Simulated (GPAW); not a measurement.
**The (100) face of bcc Na (8-atom slab): surface electronic structure**

Aim: the bands that angle-resolved photoemission would see on the (100) face of bcc Na (8-atom slab), and the vacuum level.

Program: GPAW 26.7.0. Level of theory: DFT, PBEsol, PAW datasets of GPAW, plane waves, scalar-relativistic. Results are calculated unless marked as measured.

Most raw output is cut from this account.

The database entry behind the starting cell differs from later determinations by our own check (0.1 to 0.3 % short, probably kX units), so it need not match the best structure at ambient conditions.

### 1. The structure

It takes space group Im-3m (No. 229, cubic). Conventional cell: a = 4.282 Å, b = 4.282 Å, c = 4.282 Å, α = 90.00°, β = 90.00°, γ = 90.00°. Nearest to Na lie 8 Na at 3.71 Å.

As a file:

```
Na
1.0
    -2.14100    2.14100    2.14100
     2.14100   -2.14100    2.14100
     2.14100    2.14100   -2.14100
Na
1
Direct
  0.00000 0.00000 0.00000
```

### 2. The crystal that the slab is cut from

The crystal itself, as given and without relaxation, is the reference for what the surface changes.

Contents of run.py:

```python
import json
import numpy as np
from ase import Atoms
from ase.parallel import paropen
from gpaw import GPAW, PW, FermiDirac, Mixer, MixerDif, setup_paths

setup_paths.insert(0, '.')
atoms = Atoms(['Na'],
              cell=[[-2.141, 2.141, 2.141], [2.141, -2.141, 2.141], [2.141, 2.141, -2.141]],
              scaled_positions=[[0.0, 0.0, 0.0]],
              pbc=(True, True, True))
params = dict(mode=PW(420),
              xc='PBEsol',
              kpts={'size': (8, 8, 8), 'gamma': True},
              occupations=FermiDirac(0.05),
              nbands=-4,
              maxiter=200,
              txt='gs.txt')
atoms.calc = calc = GPAW(**params)
atoms.get_potential_energy()
ef = calc.get_fermi_level()
nk, ns = len(calc.get_ibz_k_points()), calc.get_number_of_spins()
out = dict(free=atoms.get_potential_energy(force_consistent=True), ef=ef, nel=calc.get_number_of_electrons(), cell=atoms.cell[:], frac=atoms.get_scaled_positions(wrap=False),
           eig=[[calc.get_eigenvalues(k, s) for k in range(nk)] for s in range(ns)], forces=atoms.get_forces(apply_constraint=False))
with paropen('out.json', 'w') as f:
    json.dump(out, f, default=lambda a: a.tolist())
```

Started as:

```console
> gpaw-setup -f PBEsol Na > setup.log
> OMP_NUM_THREADS=1 mpirun -n 4 gpaw python run.py > run.log
```

Wall time 6.2 s (4 MPI ranks of Intel Xeon Platinum 8259CL at 2.50GHz (Skylake/Cascade Lake), shared host); 24 s of CPU time.

This step gave:

```yaml
free_energy: -1.399 eV
fermi_energy: 0.1644 eV
```

### 3. Relaxation

System of this step: Na. The cell holds 8 atoms: 8 Na. Cell: a = 4.282 Å, b = 4.282 Å, c = 27.987 Å, α = 90.0°, β = 90.0°, γ = 90.0°. It derives from Na. How the cell was made: stoichiometric; both faces alike. Regions: L1, 1 atom (1 Na); L2, 1 atom (1 Na); L3, 1 atom (1 Na); mid, 2 atoms (2 Na); rest, 3 atoms (3 Na). Vacuum lies along c.

Levels and vacuum steps follow bond lengths, so the atoms are relaxed first. 2 atoms are held to stand for the bulk.

Contents of run.py:

```python
import json
import numpy as np
from ase import Atoms
from ase.parallel import paropen
from gpaw import GPAW, PW, FermiDirac, Mixer, MixerDif, setup_paths
from ase.constraints import FixAtoms
from ase.optimize import BFGS

setup_paths.insert(0, '.')
atoms = Atoms(['Na', 'Na', 'Na', 'Na', 'Na', 'Na', 'Na', 'Na'],
              cell=[[4.282, 0.0, 0.0], [0.0, 4.282, 0.0], [0.0, 0.0, 27.987]],
              scaled_positions=[[1.0, 1.0, 0.767749], [0.5, 0.5, 0.69125], [1.0, 1.0, 0.61475], [0.5, 0.5, 0.53825], [1.0, 1.0, 0.46175], [0.5, 0.5, 0.38525], [1.0, 1.0, 0.30875], [0.5, 0.5, 0.232251]],
              pbc=(True, True, True))
params = dict(mode=PW(420),
              xc='PBEsol',
              kpts={'size': (8, 8, 1), 'gamma': True},
              occupations=FermiDirac(0.05),
              nbands=-8,
              maxiter=200,
              txt='gs.txt',
              mixer=Mixer(0.05, 8, 80))
atoms.set_constraint(FixAtoms([3, 4]))
atoms.calc = calc = GPAW(**params)
opt = BFGS(atoms, trajectory='relax.traj', logfile='relax.log')
done = opt.run(fmax=0.03, steps=45)
atoms.get_potential_energy()
ef = calc.get_fermi_level()
nk, ns = len(calc.get_ibz_k_points()), calc.get_number_of_spins()
out = dict(free=atoms.get_potential_energy(force_consistent=True), ef=ef, nel=calc.get_number_of_electrons(), cell=atoms.cell[:], frac=atoms.get_scaled_positions(wrap=False),
           eig=[[calc.get_eigenvalues(k, s) for k in range(nk)] for s in range(ns)], forces=atoms.get_forces(apply_constraint=False), done=bool(done))
out['v'] = calc.get_electrostatic_potential().mean(axis=(0, 1))
with paropen('out.json', 'w') as f:
    json.dump(out, f, default=lambda a: a.tolist())
```

Elapsed: 2.3 min, on 4 MPI ranks; 9.2 min of CPU time.

The steps of the relaxation:

| step | energy less that of the first step (eV) | largest force (eV/Å) |
| --- | --- | --- |
| 1 | 0.0000 | 0.0490 |
| 2 | -0.0001 | 0.0491 |
| 3 | -0.0021 | 0.0428 |
| 4 | -0.0069 | 0.0208 |

The atoms that moved most (Å):

```
atom     dx     dy      dz  length
 Na8  0.000  0.000   0.105   0.105
 Na1  0.000  0.000  -0.105   0.105
 Na6  0.000  0.000  -0.041   0.041
 Na3  0.000  0.000   0.041   0.041
```

The relaxed structure:

```cif
data_structure
_symmetry_space_group_name_H-M 'P 1'
_symmetry_Int_Tables_number 1
_cell_length_a 4.2820
_cell_length_b 4.2820
_cell_length_c 27.9870
_cell_angle_alpha 90.000
_cell_angle_beta 90.000
_cell_angle_gamma 90.000
_cell_volume 513.16
loop_
_atom_site_label
_atom_site_type_symbol
_atom_site_fract_x
_atom_site_fract_y
_atom_site_fract_z
_atom_site_occupancy
Na1 Na 0.00000 0.00000 0.76399 1
Na2 Na 0.50000 0.50000 0.69119 1
Na3 Na 0.00000 0.00000 0.61621 1
Na4 Na 0.50000 0.50000 0.53825 1
Na5 Na 0.00000 0.00000 0.46175 1
Na6 Na 0.50000 0.50000 0.38378 1
Na7 Na 0.00000 0.00000 0.30881 1
Na8 Na 0.50000 0.50000 0.23601 1
```

Numbers from this step:

| Quantity | Value |
| --- | --- |
| free energy | -10.73 eV |
| Fermi energy | -0.9027 eV |
| work function, upper face | 2.664 eV |
| work function, lower face | 2.664 eV |

The relaxation ends 0.9 meV an atom lower, with a reported largest force of 0.021 eV/Å.

### 4. Bands by layer

The main run: bands along the zone's path, each state's share in the top and middle regions, the DOS and the planar potential.

Contents of run.py:

```python
import json
import numpy as np
from ase import Atoms
from ase.parallel import paropen
from gpaw import GPAW, PW, FermiDirac, Mixer, MixerDif, setup_paths

setup_paths.insert(0, '.')
atoms = Atoms(['Na', 'Na', 'Na', 'Na', 'Na', 'Na', 'Na', 'Na'],
              cell=[[4.282, 0.0, 0.0], [0.0, 4.282, 0.0], [0.0, 0.0, 27.987]],
              scaled_positions=[[1.0, 1.0, 0.763994], [0.5, 0.5, 0.691186], [1.0, 1.0, 0.616213], [0.5, 0.5, 0.53825], [1.0, 1.0, 0.46175], [0.5, 0.5, 0.383785], [1.0, 1.0, 0.308812], [0.5, 0.5, 0.236007]],
              pbc=(True, True, True))
params = dict(mode=PW(420),
              xc='PBEsol',
              kpts={'size': (10, 10, 1), 'gamma': True},
              occupations=FermiDirac(0.05),
              nbands=-18,
              maxiter=200,
              txt='gs.txt',
              mixer=Mixer(0.05, 8, 80))
atoms.calc = calc = GPAW(**params)
atoms.get_potential_energy()
ef = calc.get_fermi_level()
nk, ns = len(calc.get_ibz_k_points()), calc.get_number_of_spins()
out = dict(free=atoms.get_potential_energy(force_consistent=True), ef=ef, nel=calc.get_number_of_electrons(), cell=atoms.cell[:], frac=atoms.get_scaled_positions(wrap=False),
           eig=[[calc.get_eigenvalues(k, s) for k in range(nk)] for s in range(ns)], forces=atoms.get_forces(apply_constraint=False))
out['v'] = calc.get_electrostatic_potential().mean(axis=(0, 1))
out['site_potential'] = calc.get_atomic_electrostatic_potentials()
dos = calc.dos(shift_fermi_level=False)
e = ef + np.arange(-30, 12, 0.05)
out['e'], out['dos'] = e - ef, dos.raw_dos(e, width=0.15)
kpts = [[0.5, 0.5, 0.0], [0.475, 0.475, 0.0], [0.45, 0.45, 0.0], [0.425, 0.425, 0.0], ..., [0.5, 0.464286, 0.0]]  # list cut here
bands = calc.fixed_density(kpts=kpts, symmetry='off', txt='bands.txt', convergence={'bands': -4})
out['band_e'] = [[bands.get_eigenvalues(k, s) for k in range(len(kpts))] for s in range(ns)]
bands.write('bands.gpw', mode='all')
with paropen('out.json', 'w') as f:
    json.dump(out, f, default=lambda a: a.tolist())
```

It took 2.9 min on 4 MPI ranks.

Numbers from this step:

* free energy: -10.71 eV
* Fermi energy: -0.9116 eV
* work function, upper face: 2.639 eV
* work function, lower face: 2.639 eV
* DOS at the Fermi level: 4.442 states/eV/cell

A(k,E), total over k along the path and E. Zero: Fermi level.

Ten even steps from '_' (0.01 eV⁻¹) to '@' (7.91 eV⁻¹), each cell a mean:
```
++++**======++++++--..______::--------::::--::::::==%%++++++
**##++====++++++==::::::::::::==----::--::::------::==%%##**
####********++--........::....::------::::::::::::----++%%##
@@##****++==::..................::------::------::::--==**@@
##**==--::........................----::--::::::------==++##
::--::::............................--------------====++==::
__..::::..............................====--======++++--..__
____..::::..........................::::====++++++--..______
______..::::..........................::--==--::..__________
________..::::::..................::::::..__________________
____________::::::::::......::::::::::______________________
______________..::::::::::::::::::..________________________
__________________....::::::::..____________________________
____________________________________________________________
____________________________________________________________
____________________________________________________________
____________________________________________________________
____________________________________________________________
____________________________________________________________
____________________________________________________________
____________________________________________________________
____________________________________________________________
```
Columns: k along the path (Å⁻¹) from 0 to 2.50; rows upwards: E (eV) from -7.7 to 3.07.

A(k,E), top over k along the path and E. Zero: Fermi level.

Values in eV⁻¹, 12 rows by 16 columns, each cell a mean:
```
1.34 1.27 1.09 1.19 0.96 0.35 0.22 0.31 0.73 0.67 0.66 0.71 0.69 0.79 1.46 1.33
1.70 1.32 1.22 0.82 0.43 0.35 0.35 0.35 0.55 0.77 0.69 0.68 0.66 0.67 0.89 1.69
1.12 0.80 0.53 0.42 0.39 0.36 0.35 0.35 0.40 0.70 0.73 0.69 0.66 0.73 0.93 1.14
0.20 0.52 0.41 0.35 0.34 0.36 0.36 0.36 0.35 0.39 0.76 0.84 0.89 1.02 0.70 0.19
0.05 0.17 0.49 0.41 0.33 0.34 0.33 0.34 0.34 0.38 0.57 0.78 0.64 0.30 0.09 0.05
0.02 0.04 0.15 0.45 0.47 0.42 0.41 0.42 0.44 0.50 0.27 0.09 0.07 0.05 0.03 0.02
0.01 0.02 0.03 0.08 0.28 0.43 0.48 0.46 0.36 0.14 0.04 0.03 0.03 0.02 0.02 0.01
0.01 0.01 0.01 0.02 0.04 0.06 0.08 0.07 0.04 0.03 0.02 0.02 0.01 0.01 0.01 0.01
0.01 0.01 0.01 0.01 0.01 0.02 0.02 0.02 0.02 0.01 0.01 0.01 0.01 0.01 0.01 0.01
0.01 0.01 0.01 0.01 0.01 0.01 0.01 0.01 0.01 0.01 0.01 0.01 0.01 0.01 0.01 0.01
0.00 0.00 0.01 0.01 0.01 0.01 0.01 0.01 0.01 0.01 0.01 0.01 0.00 0.00 0.00 0.00
0.00 0.00 0.00 0.00 0.00 0.00 0.00 0.00 0.00 0.00 0.00 0.00 0.00 0.00 0.00 0.00
```
Columns: k along the path (Å⁻¹) from 0 to 2.50; rows upwards: E (eV) from -7.7 to 3.07.

A(k,E), middle over k along the path and E. Zero: Fermi level.

Ten even steps from '0' (0.00 eV⁻¹) to '9' (2.93 eV⁻¹), each cell a mean:
```
445333344310001222111111137544
665434543110001222222222223766
775565531000001122212111122587
976554211100000122221222223469
765321110001110013322122333457
232211101111011111333333334552
012211111000000011143334445310
001221111111111111224445542000
000122111110001111123443100000
000012211111111111221000000000
000001221111111112210000000000
000000012221112221000000000000
000000000122222100000000000000
000000000000000000000000000000
000000000000000000000000000000
000000000000000000000000000000
000000000000000000000000000000
000000000000000000000000000000
000000000000000000000000000000
000000000000000000000000000000
000000000000000000000000000000
000000000000000000000000000000
```
Columns: k along the path (Å⁻¹) from 0 to 2.50; rows upwards: E (eV) from -7.7 to 3.07.

Peaks of A(k,E) at the labelled points: for each region the eleven nearest the zero at most, each over 6 % of that point's highest, and the highest may be left out; weight and spread sum the levels within three half widths or 0.3 eV, so near peaks share levels. Peaks of the spectral function, the first 40 of 57 rows:

| point | weight on | E (eV) | A (1/eV) | weight near the peak | rms spread of levels (eV) |
| --- | --- | --- | --- | --- | --- |
| M | total | 1.52 | 9.057 | 10 | 0.328 |
| M | total | 2.1 | 6.847 | 10 | 0.423 |
| M | total | 2.64 | 5.123 | 6 | 0.328 |
| M | total | 2.98 | 4.472 | 4 | 0.186 |
| M | top | 1.12 | 1.786 | 2.352 | 0.264 |
| M | top | 1.52 | 2.418 | 2.595 | 0.332 |
| M | top | 2.1 | 1.766 | 2.791 | 0.436 |
| M | top | 2.64 | 1.475 | 1.647 | 0.318 |
| M | top | 2.98 | 1.226 | 1.152 | 0.186 |
| M | middle | 0.86 | 2.548 | 2.54 | 0.205 |
| M | middle | 1.28 | 3.122 | 3.711 | 0.286 |
| M | middle | 1.5 | 3.045 | 3.485 | 0.33 |
| M | middle | 2.1 | 2.726 | 3.433 | 0.394 |
| M | middle | 2.62 | 1.597 | 2.758 | 0.366 |
| M | middle | 2.98 | 1.225 | 1.078 | 0.186 |
| Γ | total | -2.82 | 2.453 | 3 | 0.332 |
| Γ | total | -2.26 | 2.058 | 2 | 0.263 |
| Γ | total | -1.54 | 1.909 | 1 | 0 |
| Γ | total | -0.72 | 1.854 | 1 | 0 |
| Γ | total | 0.16 | 1.841 | 1 | 0 |
| Γ | total | 1.02 | 1.846 | 1 | 0 |
| Γ | total | 1.96 | 2.07 | 2 | 0.204 |
| Γ | total | 2.32 | 2.063 | 2 | 0.204 |
| Γ | top | -2.78 | 0.645 | 0.748 | 0.315 |
| Γ | top | -2.26 | 0.608 | 0.614 | 0.263 |
| Γ | top | -1.54 | 0.494 | 0.254 | 0 |
| Γ | top | -0.72 | 0.522 | 0.281 | 0 |
| Γ | top | 0.16 | 0.605 | 0.337 | 0 |
| Γ | top | 1.02 | 0.568 | 0.312 | 0 |
| Γ | top | 1.94 | 0.571 | 0.45 | 0.193 |
| Γ | top | 2.3 | 0.379 | 0.45 | 0.193 |
| Γ | middle | -3.04 | 1.045 | 0.735 | 0.116 |
| Γ | middle | -2.26 | 0.73 | 0.542 | 0.246 |
| Γ | middle | -1.54 | 0.71 | 0.386 | 0 |
| Γ | middle | -0.72 | 0.459 | 0.236 | 0 |
| Γ | middle | 0.16 | 0.504 | 0.278 | 0 |
| Γ | middle | 1.02 | 0.437 | 0.238 | 0 |
| Γ | middle | 1.94 | 0.373 | 0.3 | 0.198 |
| Γ | middle | 2.32 | 0.274 | 0.3 | 0.198 |
| X | total | -0.76 | 4.979 | 6 | 0.322 |

The planar mean, electrostatic potential oscillates, so the rows of the table below give means over windows of 2.07 Å about each position, cut where the curve ends. Its maxima inside the range that stand out by 2 % of the span (Å: eV): 7.7: 0.766, 9.7: 0.855, 11.8: 1.05, 14.0: 0.979, 16.2: 1.05, 18.2: 0.855, 20.3: 0.766. Its minima: 6.6: -1.66, 8.6: -1.48, 10.8: -1.46, 13.0: -1.45, 15.0: -1.45, 17.2: -1.46, 19.4: -1.48, 21.4: -1.66.

From the Fermi level. Table of planar mean, electrostatic potential by z; means over each step:

| z (Å) | planar mean, electrostatic potential (eV) |
| --- | --- |
| 1.03 | 2.64 |
| 3.10 | 2.61 |
| 5.17 | 1.66 |
| 7.24 | -0.299 |
| 9.31 | -0.158 |
| 11.38 | -0.0277 |
| 13.45 | -0.0827 |
| 15.52 | -0.0589 |
| 17.59 | -0.148 |
| 19.66 | -0.209 |
| 21.73 | -0.0361 |
| 23.80 | 2.44 |
| 25.87 | 2.63 |

Table of DOS by E, zero at the Fermi level; read off at these points:

E (eV), DOS (states/eV/cell) and a bar:
```
    -4.35       0.00 
    -4.15       0.00 
    -3.95       0.00 
    -3.75       0.00 
    -3.55       0.00 
    -3.35       0.00 
    -3.15       0.14 #
    -2.95       0.67 ###
    -2.75       1.27 #####
    -2.55       1.32 #####
    -2.35       1.83 #######
    -2.15       2.03 ########
    -1.95       2.42 #########
    -1.75       2.07 ########
    -1.55       2.85 ###########
    -1.45       3.35 #############
    -1.35       3.15 ############
    -1.15       2.68 ##########
    -0.95       3.11 ############
    -0.75       4.23 #################
    -0.45       2.89 ###########
    -0.25       4.05 ################
    -0.05       4.51 ##################
     0.15       4.21 ################
     0.35       4.18 ################
     0.55       5.68 ######################
     0.75       4.32 #################
     0.95       5.05 ####################
     1.15       5.28 #####################
     1.35       6.04 ########################
     1.55       5.11 ####################
     1.75       5.25 #####################
     1.95       5.16 ####################
     2.15       7.11 ############################
     2.35       7.29 ############################
     2.45       7.33 #############################
     2.55       6.35 #########################
     2.75       6.79 ###########################
     2.95       6.60 ##########################
     3.15       7.67 ##############################
```

Electrostatic potential energy averaged over the atom's compensation charge by atom:

```csv
atom,electrostatic potential energy averaged over the atom's compensation charge (eV)
Na1,-30.3
Na2,-29.9
Na3,-30.0
Na4,-29.9
Na5,-29.9
Na6,-30.0
Na7,-29.9
Na8,-30.3
```

States with weight above 0.08 nearest the zero at M of the zone, within the window kept, -3.1 to 3.1 eV (levels that the program groups as degenerate share a row):

```
E (eV)  weight, total  weight, top  weight, middle
  0.82           2.00         0.28            1.11
  1.06           2.00         0.62            0.34
  1.26           2.00         0.29            1.09
  1.53           2.00         0.56            0.41
  1.54           2.00         0.60            0.76
  2.03           2.00         0.52            0.88
  2.22           2.00         0.49            0.80
  2.65           2.00         0.61            0.58
  3.02           2.00         0.54            0.49
```

States with weight above 0.08 nearest the zero at Γ of the zone, within the window kept, -3.1 to 3.1 eV (levels that the program groups as degenerate share a row):

| E (eV) | weight, total | weight, top | weight, middle |
| --- | --- | --- | --- |
| -3.06 | 1.00 | 0.13 | 0.56 |
| -2.78 | 1.00 | 0.31 | 0.17 |
| -2.26 | 1.00 | 0.31 | 0.37 |
| -1.54 | 1.00 | 0.25 | 0.39 |
| -0.72 | 1.00 | 0.28 | 0.24 |
| 0.16 | 1.00 | 0.34 | 0.28 |
| 1.02 | 1.00 | 0.31 | 0.24 |
| 1.94 | 1.00 | 0.30 | 0.19 |
| 2.34 | 1.00 | 0.15 | 0.11 |

States with weight above 0.08 nearest the zero at X of the zone, within the window kept, -3.1 to 3.1 eV (levels that the program groups as degenerate share a row):

| E (eV) | weight, total | weight, top | weight, middle |
| --- | --- | --- | --- |
| -0.98 | 2.00 | 0.28 | 1.11 |
| -0.72 | 2.00 | 0.60 | 0.36 |
| -0.21 | 2.00 | 0.60 | 0.76 |
| 0.48 | 2.00 | 0.52 | 0.75 |
| 1.30 | 2.00 | 0.59 | 0.43 |
| 2.19 | 2.00 | 0.64 | 0.61 |
| 3.05 | 2.00 | 0.63 | 0.47 |

The largest force component on a free atom is 0.030 eV/Å, so the atoms are at rest for these settings too.

(Continued in part 2 of 2.)

[Logs are printed without paths, hosts, clocks, repeated set-up lines and the standing remarks that a program may print on its own settings, such as how far it seeks lower states.]

[Hosts, paths, dates, database ids (printed as entryN), source tags and the programs' standing remarks are cut or masked in the printed files.]

[Maps of the electrostatic potential energy from the unnamed code leave out the sawtooth potential of an applied field or a dipole correction, so their vacuum need not be flat; work functions include it.]
